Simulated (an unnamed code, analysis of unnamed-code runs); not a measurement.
# A hop of O in AlBO3 (R-3c), charge 0, part 2 of 4

Aim: the barrier of one jump in AlBO3 (R-3c) at charge 0: V_O hop (2.7 Å). The model is a cell of 80 host atoms with 1 O taken out; O is the atom that moves.

unnamed code; plane-wave PAW DFT, PBEsol; nudged elastic band between two relaxed defect structures.

So far: Starting point; Relaxation of the start point, charge 0.

**3. Relaxation of the end point, charge 0**

Level of this step: plane-wave PAW DFT, PBEsol; relaxation of all atoms of a defect supercell (unnamed code).

The end point is relaxed in the same cell and settings, so that the two energies compare. Atoms more than 3.2 Å from the middle of the hop start where the first relaxation left them, the nearer ones on or close to their ideal places, with small random displacements.

Input file q0.end/input.yaml:

```yaml
crystal:
  lattice:
    - [4.47530425, 2.58381811, 9.15826506]
    - [-4.47530425, 2.58381811, 9.15826506]
    - [0.0, -5.16763623, 9.15826506]
  atoms:
    - { symbol: Al, position: [-0.00016973, 0.00016866, 0.00023876] }
    - { symbol: Al, position: [0.25031998, 0.25037659, 0.24906393] }
[... 1 atom line left out ...]
    - { symbol: B, position: [0.375, 0.375, 0.375] }
[... 7 atom lines left out ...]
    - { symbol: Al, position: [0.25, 0.25, 0.75] }
[... 3 atom lines left out ...]
    - { symbol: O, position: [0.625, 0.471048, 0.278952] }
[... 11 atom lines left out ...]
    - { symbol: O, position: [0.375, 0.52936837, 0.22063163] }
[... 1 atom line left out ...]
    - { symbol: O, position: [0.27936837, 0.625, 0.47063163] }
[... 11 atom lines left out ...]
    - { symbol: Al, position: [0.75, 0.25, 0.25] }
[... 5 atom lines left out ...]
    - { symbol: O, position: [0.52936837, 0.22063163, 0.375] }
    - { symbol: O, position: [0.77936837, 0.125, 0.47063163] }
[... 2 atom lines left out ...]
    - { symbol: B, position: [0.625, 0.125, 0.625] }
[... 3 atom lines left out ...]
    - { symbol: O, position: [0.72063163, 0.375, 0.52936837] }
[... 5 atom lines left out ...]
    - { symbol: B, position: [0.625, 0.625, 0.125] }
[... 7 atom lines left out ...]
    - { symbol: Al, position: [0.5, 0.5, 0.5] }
[... 8 atom lines left out ...]
    - { symbol: O, position: [0.77614109, 0.61963527, 0.98035258] }
basis:
  ecutwfc: 420
  xc_grid: 2
hamiltonian:
  xc: pbesol
kpoints:
  mp_grid: { grid: [1, 1, 1], shift: [0.25, 0.25, 0.25] }
scf:
  occupations: { method: fixed }
  max_iter: 150
output:
  forces: true
relax:
  f_tol: 0.02
  max_steps: 70
  random_displacement: { amplitude: 0.01, seed: 4867 }
```

Run with:

```sh
$ dft run input.yaml --threads 4 --pin off --max-ram 14131MiB --backend cpu --events-out ev --progress --plain --runs-dir out
```

Numbers of over 12 decimals in the logs are rounded to 6 here.

Log:

```text
[...]
Crystal: 79 atoms, lattice volume = 635.403 Å³
Basis set: ecut = 420 eV, 12439 PW (Γ), exchange–correlation on 144×144×144 points (8 copies of the dense FFT grid, shifted against one another)
Bands: 268, of which v1, the nominal top of the filled ones, is band 189 counted from 1 (188 counted from 0)
Symmetry: 1 space group operations
k-points: 1
[...]
SCF iter   1: F=—  HF=-37290.415190 eV  |F-HF|=—  |Δ(HF+E_count)|=         —  Δρ=1.44e-2  dr2=1.11e0  ethr=1.77e-3  ⟨swp⟩=5.0  Hψ=849  notcnv=0  defer=76
[...]
SCF iter   6: F=-37290.059910 eV  HF=-37290.059912 eV  |F-HF|=1.94e-6  |Δ(HF+E_count)|=   2.38e-5  Δρ=3.30e-5  dr2=5.04e-6  ethr=2.65e-9  ⟨swp⟩=3.0  Hψ=887  notcnv=0
SCF 1 converged in 6 iterations: F = -37290.059910 eV  dr2 = 5.04e-6
[...]
F+E_penalty+E_count = -37290.47190981 eV   max|allowed force component| = 8.556e-3 eV/Å
  atoms:
    - { symbol: Al, position: [0.000265, -0.000113, -7.997029666428397e-7] }
    - { symbol: Al, position: [0.250496, 0.248725, 0.250469] }
    [... 1 atom left out ...]
    - { symbol: B, position: [0.375325, 0.374889, 0.375084] }
[...]
- { symbol: O, position: [0.624927, 0.469922, 0.279987] }
[...]
- { symbol: O, position: [0.281952, 0.620596, 0.471652] }
[...]
- { symbol: Al, position: [0.749390, 0.249355, 0.251679] }
[...]
- { symbol: O, position: [0.528968, 0.220212, 0.376515] }
    - { symbol: O, position: [0.769843, 0.129961, 0.474034] }
[...]
- { symbol: B, position: [0.607475, 0.142233, 0.625206] }
    [... 3 atoms left out ...]
    - { symbol: O, position: [0.722458, 0.375582, 0.530096] }
    [... 5 atoms left out ...]
    - { symbol: B, position: [0.624321, 0.625228, 0.125509] }
    [... 7 atoms left out ...]
    - { symbol: Al, position: [0.503960, 0.494222, 0.502022] }
    [... 9 atoms left out ...]
[key lines of the parts left out:]
SCF converged after 5 iterations
Free energy (F): -37290.471910 eV
Fermi energy:    8.582640 eV
```

Run time: 22 s. Hardware: 4 threads of Arm Neoverse V2, shared host; peak memory 1.1 GiB; 84 s of CPU time.

Relaxation path:

| step | energy less that of the first step (eV) | largest force component (eV/Å) |
| --- | --- | --- |
| 1 | 0.0000 | 2.0354 |
| 2 | -0.3126 | 0.9748 |
| 3 | -0.4076 | 0.1381 |
| 4 | -0.4116 | 0.0669 |
| 5 | -0.4120 | 0.0086 |

The atoms that moved most (Å, from the sites as typed, ahead of the random displacement):

```csv
atom,dx,dy,dz,length
B52,-0.156,-0.001,-0.001,0.156
O79,-0.020,0.075,-0.005,0.078
O26,-0.060,0.042,0.007,0.074
O49,-0.065,-0.029,-0.010,0.072
O74,-0.060,0.018,0.009,0.064
Al71,-0.021,0.043,-0.001,0.048
Al70,0.044,-0.015,0.002,0.046
Al12,0.043,0.011,-0.003,0.045
```

Neighbours of O16 at the end:

| atom | distance (Å) |
| --- | --- |
| B62 | 1.386 |
| Al42 | 1.922 |
| Al70 | 1.922 |
| O26 | 2.399 |
| O79 | 2.400 |
| O49 | 2.642 |
| O30 | 2.663 |
| O28 | 2.681 |
| O45 | 2.681 |
| O67 | 2.685 |

Numbers from this step:

```
free energy                                                                                       : -37290.4719 eV
r.m.s. move of the farther half of the atoms                                                      : 0.008078 Å
largest move from the ideal geometry of this structure, a common shift of the far atoms taken out : 0.1583 Å
```

The relaxation gained 0.412 eV and ended with a largest force component of 0.0086 eV/Å. The end lies within 1 meV of the start.

[end of part 2 of 4]

[Logs are printed without paths, hosts, clocks, repeated set-up lines and the standing remarks that a program may print on its own settings, such as how far it seeks lower states.]

[Hosts, paths, dates, database ids (printed as entryN), source tags and the programs' standing remarks are cut or masked in the printed files.]
